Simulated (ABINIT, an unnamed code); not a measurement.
# Excitons of NaHO (R3m): kernels and approximations, part 3 of 3

Wanted: excitons and ε₂ of NaHO (R3m), with cost.

ABINIT 10.8.3.22 (patched build) and the unnamed code; LDA and many-body steps on it, plane waves. Known limits of the many-body steps: not at the basis limit; coarse k mesh; bindings not settled in the k mesh.

So far. Step 13 (Empty states on the mesh, 6×6×6 mesh, 23 bands): On this mesh the gap is 3.167 eV.

## (14) Denser, shifted k mesh (6×6×6)

This step: Bethe-Salpeter equation on LDA with a scissors shift, plane waves, norm-conserving pseudopotentials.

File run.abi:

```
acell 3*1.0 Angstrom
rprim 
  1.905653384186 1.100229494321 2.540512334809
  -1.905653384186 1.100229494321 2.540512334809
  -0.000000000000 -2.200458988704 2.540512334782
ntypat 3
znucl 11 1 8
natom 3
typat 1 2 3
xred 
  0.014030000000 0.014030000000 0.014030000000
  0.613306000000 0.613306000000 0.613306000000
  0.485869000000 0.485869000000 0.485869000000
pp_dirpath "pseudos"
pseudos "Na.upf, H.upf, O.upf"
ecut 38
ngkpt 6 6 6
nshiftk 1
shiftk 0.11 0.21 0.31
kptopt 3
chksymbreak 0
istwfk *1
occopt 1
irdwfk 1
optdriver 99
bs_calctype 1
mbpt_sciss 2.932 eV
bs_loband 6
nband 10
bs_exchange_term 1
bs_coulomb_term 21
bs_coupling 0
bs_algorithm 2
bs_freq_mesh 0 12 0.1 eV
zcut 0.15 eV
ecuteps 3
ecutwfn 19
inclvkb 2
mdf_epsinf 2.5
irdden 1
bs_haydock_niter 300
bs_haydock_tol -0.02 0
indata_prefix "in"
outdata_prefix "out"
tmpdata_prefix "tmp"
```

On the command line:

```console
$ abinit run.abi > log
```

Numbers of over 12 decimals in the logs are rounded to 6 here.

The log of the run:

```text
.Version 10.8.3.22 of ABINIT. v10.8.2 released Aug 2026.

 Symmetries : space group R3 m (#160); Bravais hR (rhombohedral)
[... echo of the input left out ...]
== DATASET  1 ==================================================================
-   mpi_nproc: 1, omp_nthreads: -1 (-1 if OMP is not activated)

--- !DatasetInfo
iteration_state: {dtset: 1, }
dimensions: {natom: 3, nkpt: 216, mband: 10, nsppol: 1, nspinor: 1, nspden: 1, mpw: 862, }
cutoff_energies: {ecut:  19.0, pawecutdg:  -1.0, }
[...]
0.1000   2.0983   0.0009   1.7659   0.0002   2.0359   0.0007
   0.2000   2.0992   0.0018   1.7662   0.0005   2.0366   0.0014
[...]
0.8000   2.1181   0.0078   1.7711   0.0020   2.0504   0.0056
   0.9000   2.1236   0.0089   1.7726   0.0023   2.0543   0.0064

== END DATASET(S) ==============================================================
================================================================================

 -outvars: echo values of variables after computation  --------
           etotal      0.0000000000E+00
            nband          10
             nkpt         216
          spgroup         160
 [... the other variables as echoed above ...]

 Calculation completed.
```

This step gave:

```
direct gap of the transition levels : 6.100 eV
transitions in the window           : 1296
Coulomb term of one mesh cell       : 0.8603 eV
```

The ε₂ has structure finer than the step of the table below, so its rows give means over 0.25 eV, whole bins alone (the curve runs from 0 to 11.9 eV). Peaks (eV: height): BSE 5.000: 3.75, 5.600: 2.17, 8.100: 3.03, 11.200: 1.71; no electron-hole interaction 6.100: 0.551, 6.900: 1.01, 10.700: 1.73; Kohn-Sham, no shift 4.000: 1.02, 7.800: 1.73, 10.200: 2.36.

Mean over the three Cartesian directions of q; broadening 0.15 eV; transition window only. Limits: finite bands, cutoff and mesh; exciton not shown settled in the k mesh. The ε₂ by photon energy; means over each step:

```csv
photon energy (eV),BSE,no electron-hole interaction,"Kohn-Sham, no shift"
0.25,0.00162,6.0e-4,0.00217
0.50,0.00324,0.00119,0.00440
0.75,0.00493,0.00180,0.00680
1.00,0.00675,0.00243,0.00945
1.25,0.00873,0.00308,0.0125
1.50,0.0109,0.00377,0.0163
1.75,0.0134,0.00448,0.0210
2.00,0.0163,0.00528,0.0276
2.25,0.0198,0.00613,0.0376
2.50,0.0240,0.00707,0.0558
2.75,0.0293,0.00809,0.101
3.00,0.0362,0.00925,0.286
3.25,0.0456,0.0106,0.437
3.50,0.0592,0.0121,0.312
3.75,0.0799,0.0140,0.569
4.00,0.115,0.0162,0.949
4.25,0.185,0.0189,0.869
4.50,0.362,0.0225,0.706
4.75,1.06,0.0273,0.837
5.00,3.09,0.0342,0.991
5.25,1.92,0.0454,0.985
5.50,1.66,0.0675,0.983
5.75,1.46,0.131,0.991
6.00,0.808,0.374,1.09
6.25,0.667,0.390,1.33
6.50,0.759,0.350,1.46
6.75,1.01,0.693,1.38
7.00,1.03,0.969,1.37
7.25,0.888,0.817,1.49
7.50,1.10,0.707,1.67
7.75,1.69,0.909,1.71
8.00,2.62,0.986,1.66
8.25,2.72,0.995,1.58
8.50,1.92,0.978,1.61
8.75,2.02,1.01,1.56
9.00,1.89,1.14,1.17
9.25,1.52,1.41,1.19
9.50,1.12,1.45,1.64
9.75,1.05,1.36,2.01
10.00,1.08,1.39,2.30
10.25,1.15,1.54,2.26
10.50,1.28,1.69,1.83
10.75,1.07,1.71,1.37
11.00,1.25,1.63,1.02
11.25,1.55,1.57,0.897
11.50,1.11,1.63,0.902
11.75,0.859,1.46,0.744
```

## (15) Two recursion steps

run.abi, as its differences from that of step 14:

```diff
@@ -16,6 +16,6 @@
 ecut 38
-ngkpt 6 6 6
+ngkpt 4 4 4
 nshiftk 1
-shiftk 0.11 0.21 0.31
-kptopt 3
+shiftk 0 0 0
+kptopt 1
 chksymbreak 0
@@ -27,17 +27,15 @@
 mbpt_sciss 2.932 eV
-bs_loband 6
+bs_loband 7
 nband 10
 bs_exchange_term 1
-bs_coulomb_term 21
+bs_coulomb_term 11
 bs_coupling 0
 bs_algorithm 2
-bs_freq_mesh 0 12 0.1 eV
+bs_freq_mesh 0 9 0.05 eV
 zcut 0.15 eV
-ecuteps 3
+ecuteps 3.6
 ecutwfn 19
 inclvkb 2
-mdf_epsinf 2.5
-irdden 1
-bs_haydock_niter 300
-bs_haydock_tol -0.02 0
+irdscr 1
+bs_haydock_niter 2
 indata_prefix "in"
```

On the command line:

```console
$ abinit run.abi > log
```

The log of the run:

```text
.Version 10.8.3.22 of ABINIT. v10.8.2 released Aug 2026.

 Symmetries : space group R3 m (#160); Bravais hR (rhombohedral)
[... echo of the input left out ...]
== DATASET  1 ==================================================================
-   mpi_nproc: 1, omp_nthreads: -1 (-1 if OMP is not activated)

--- !DatasetInfo
iteration_state: {dtset: 1, }
dimensions: {natom: 3, nkpt: 13, mband: 10, nsppol: 1, nspinor: 1, nspden: 1, mpw: 864, }
cutoff_energies: {ecut:  19.0, pawecutdg:  -1.0, }
electrons: {nelect:   1.60000000E+01, charge:   0.00000000E+00, occopt:   1.00000000E+00, tsmear:   1.00000000E-02, }

 Exciton: Calculation of dielectric properties by solving the Bethe-Salpeter equation
 in frequency domain and reciprocal space on a transitions basis set.
 Based on a program developed by L. Reining, V. Olevano, F. Sottile,
 S. Albrecht, and G. Onida. Incorporated in ABINIT by M. Giantomassi.

.Using double precision arithmetic ; gwpc =  8

[... cell and pseudopotentials left out ...]
--------------------------------------------------------------------------------

 ==== K-mesh for the wavefunctions ====
 Number of points in the irreducible wedge :    13
[... list of points left out ...]
 Together with  6 symmetry operations and time-reversal symmetry
 yields    64 points in the full Brillouin Zone.

 ==== Q-mesh for the screening function ====
 Number of points in the irreducible wedge :    13
[... list of points left out ...]
 Together with  6 symmetry operations and time-reversal symmetry
 yields    64 points in the full Brillouin Zone.

 vcoul_init : cutoff-mode = AUXILIARY_FUNCTION
 q-points for optical limit:   1
     1)      0.000010    0.000020    0.000030
 setmesh: FFT mesh size selected  =    18x   18x   18
          total number of points  =         5832

[...]
q = (  0.910955  0.000000  0.000000) [r.l.u.]
 q = (  0.000000  0.910955  0.000000) [r.l.u.]
 q = (  0.000000  0.000000  0.910955) [r.l.u.]
 q = (  0.573143 -0.573143 -0.000000) [r.l.u.]
 q = (  0.330904  0.330904 -0.661808) [r.l.u.]
 q = (  0.764083  0.764083  0.764083) [r.l.u.]
 Number of electrons calculated from density =   15.9624; Expected =   16.0000
 average of density, n =  0.074012
 r_s =    1.4775
 omega_plasma =   26.2426 [eV]

. Writing resonant excitonic Hamiltonian on file out_BSR; file size=   0.00 [Gb].
 Writing KS-RPA macroscopic dielectric function without local fields to file: out_RPA_NLF_MDF
 Writing GW-RPA macroscopic dielectric function without local fields to file: out_GW_NLF_MDF
 WARNING: Haydock algorithm did not converge within   2.00E-02 after 2 iterations.
 WARNING: Haydock algorithm did not converge within   2.00E-02 after 2 iterations.
 WARNING: Haydock algorithm did not converge within   2.00E-02 after 2 iterations.
 WARNING: Haydock algorithm did not converge within   2.00E-02 after 2 iterations.
 WARNING: Haydock algorithm did not converge within   2.00E-02 after 2 iterations.
 WARNING: Haydock algorithm did not converge within   2.00E-02 after 2 iterations.
 Writing EXC Macroscopic dielectric function to file: out_EXC_MDF

 Macroscopic dielectric function:
 omega [eV] <KS_RPA_nlf>  <GW_RPA_nlf>  <BSE>
   0.0000   2.0321   0.0000   1.6890   0.0000   2.2837   0.0000
   0.0500   2.0322   0.0006   1.6891   0.0001   2.2839   0.0008
   0.1000   2.0325   0.0012   1.6891   0.0003   2.2843   0.0017
[...]
0.4000   2.0385   0.0049   1.6904   0.0011   2.2927   0.0067
   0.4500   2.0402   0.0055   1.6908   0.0012   2.2951   0.0076

== END DATASET(S) ==============================================================
================================================================================

 -outvars: echo values of variables after computation  --------
           etotal      0.0000000000E+00
            nband          10
             nkpt          13
          spgroup         160
 [... the other variables as echoed above ...]

 Calculation completed.
```

The run ended normally, though the input holds a fault or crude settings.

The fault put into this input: two recursion steps.

## (16) The runs together

```csv
run,mesh,transitions,broadening (eV),direct gap (eV),lowest state (eV),binding (eV),mesh cell's term (eV),tallest peak (eV),height
excitons,4×4×4,384,0.15,6.007,4.538,1.469,1.366,4.50,3.89
triplet (no exchange term),4×4×4,256,0.15,6.007,4.486,1.521,1.366,-,-
beyond Tamm-Dancoff,4×4×4,256,0.15,6.007,4.540,1.467,1.366,4.50,3.88
RPA with local fields (no direct term),4×4×4,384,0.15,6.007,-,-,-,10.50,2.85
model screening,4×4×4,384,0.15,6.007,-,-,1.290,4.60,3.79
"denser, shifted k mesh (6×6×6)",6×6×6,1296,0.15,6.100,-,-,0.860,5.00,3.75
"denser, shifted k mesh (6×6×6)",6×6×6,1296,0.15,6.100,-,-,0.860,5.00,3.75
```

## (17) Outcome

```
excitons                               : lowest state 4.538 eV (not settled in the k mesh)
triplet (no exchange term)             : lowest state 4.486 eV (not settled in the k mesh)
beyond Tamm-Dancoff                    : lowest state 4.540 eV (not settled in the k mesh)
RPA with local fields (no direct term) : tallest peak 10.5 eV
model screening                        : tallest peak 4.6 eV
denser, shifted k mesh (6×6×6)         : tallest peak 5.0 eV
denser, shifted k mesh (6×6×6)         : tallest peak 5.0 eV
```

What this shows: On the 4×4×4 mesh the lowest exciton lies at 4.538 eV, 1.469 eV below the direct gap; one cell of the mesh carries a screened Coulomb term of 1.37 eV by a cubic estimate, rough for this lattice, so this binding is not shown settled. Triplet (no exchange term), against «excitons (4×4×4)»: the lowest state moves by −0.051 eV (keys changed: bs_loband, bs_exchange_term and bs_freq_mesh). Triplets are dark. Beyond Tamm-Dancoff, against «excitons (4×4×4)»: the lowest state stays within 0.01 eV (keys changed: bs_loband, bs_coupling and bs_freq_mesh). RPA with local fields (no direct term), against «excitons (4×4×4)»: the tallest peak goes from 4.50 eV to 10.50 eV (keys changed: bs_coulomb_term, bs_algorithm, bs_haydock_niter and bs_haydock_tol). Model screening, against «excitons (4×4×4)»: the tallest peak goes from 4.50 eV to 4.60 eV (keys changed: bs_coulomb_term, bs_algorithm, irdscr, mdf_epsinf, irdden, bs_haydock_niter and bs_haydock_tol). Denser, shifted k mesh (6×6×6), against «model screening (4×4×4)»: the tallest peak goes from 4.60 eV to 5.00 eV (keys changed: ngkpt, shiftk, kptopt and ecuteps). Denser, shifted k mesh (6×6×6), against «denser, shifted k mesh (6×6×6)»: the tallest peak stays. For «beyond Tamm-Dancoff» the program prints the energy to 0.01 eV alone, so further digits and smaller shifts mean nothing. A rigid shift treats all transitions alike. In the G0W0 table the openings from the upper filled bands to the empty bands at the same k run from +2.93 to +3.28 eV (median +3.28), where the shift is +2.93 eV, so peaks stand off by such differences. Lines within a few meV of each other can be one level split by numerical noise, or distinct levels. Screening is static and electronic alone, and only transitions inside the band window count. The 4×4×4 mesh is coarse for this cell, which bears on the long-range parts of exchange and screening.

[Paths, hosts, dates, memory and timing lines, banners, echoed tables and standing remarks are left out of the program output.]

[Logs are printed without paths, hosts, clocks, repeated set-up lines and the standing remarks that a program may print on its own settings, such as how far it seeks lower states.]

[Runs of the session that timed out or met a known fault of the program may be left out.]

[Hosts, paths, dates, database ids (printed as entryN), source tags and the programs' standing remarks are cut or masked in the printed files.]

[G0W0 gaps are taken among the corrected bands and points alone; a level outside them can change the order at an edge.]

[Where the unnamed code stands beside ABINIT at settings called matched, ABINIT's density can come from a denser mesh and the files from another edition; pairs whose starting gaps differed by over 0.03 eV were left out, so agreement reads better than it is.]
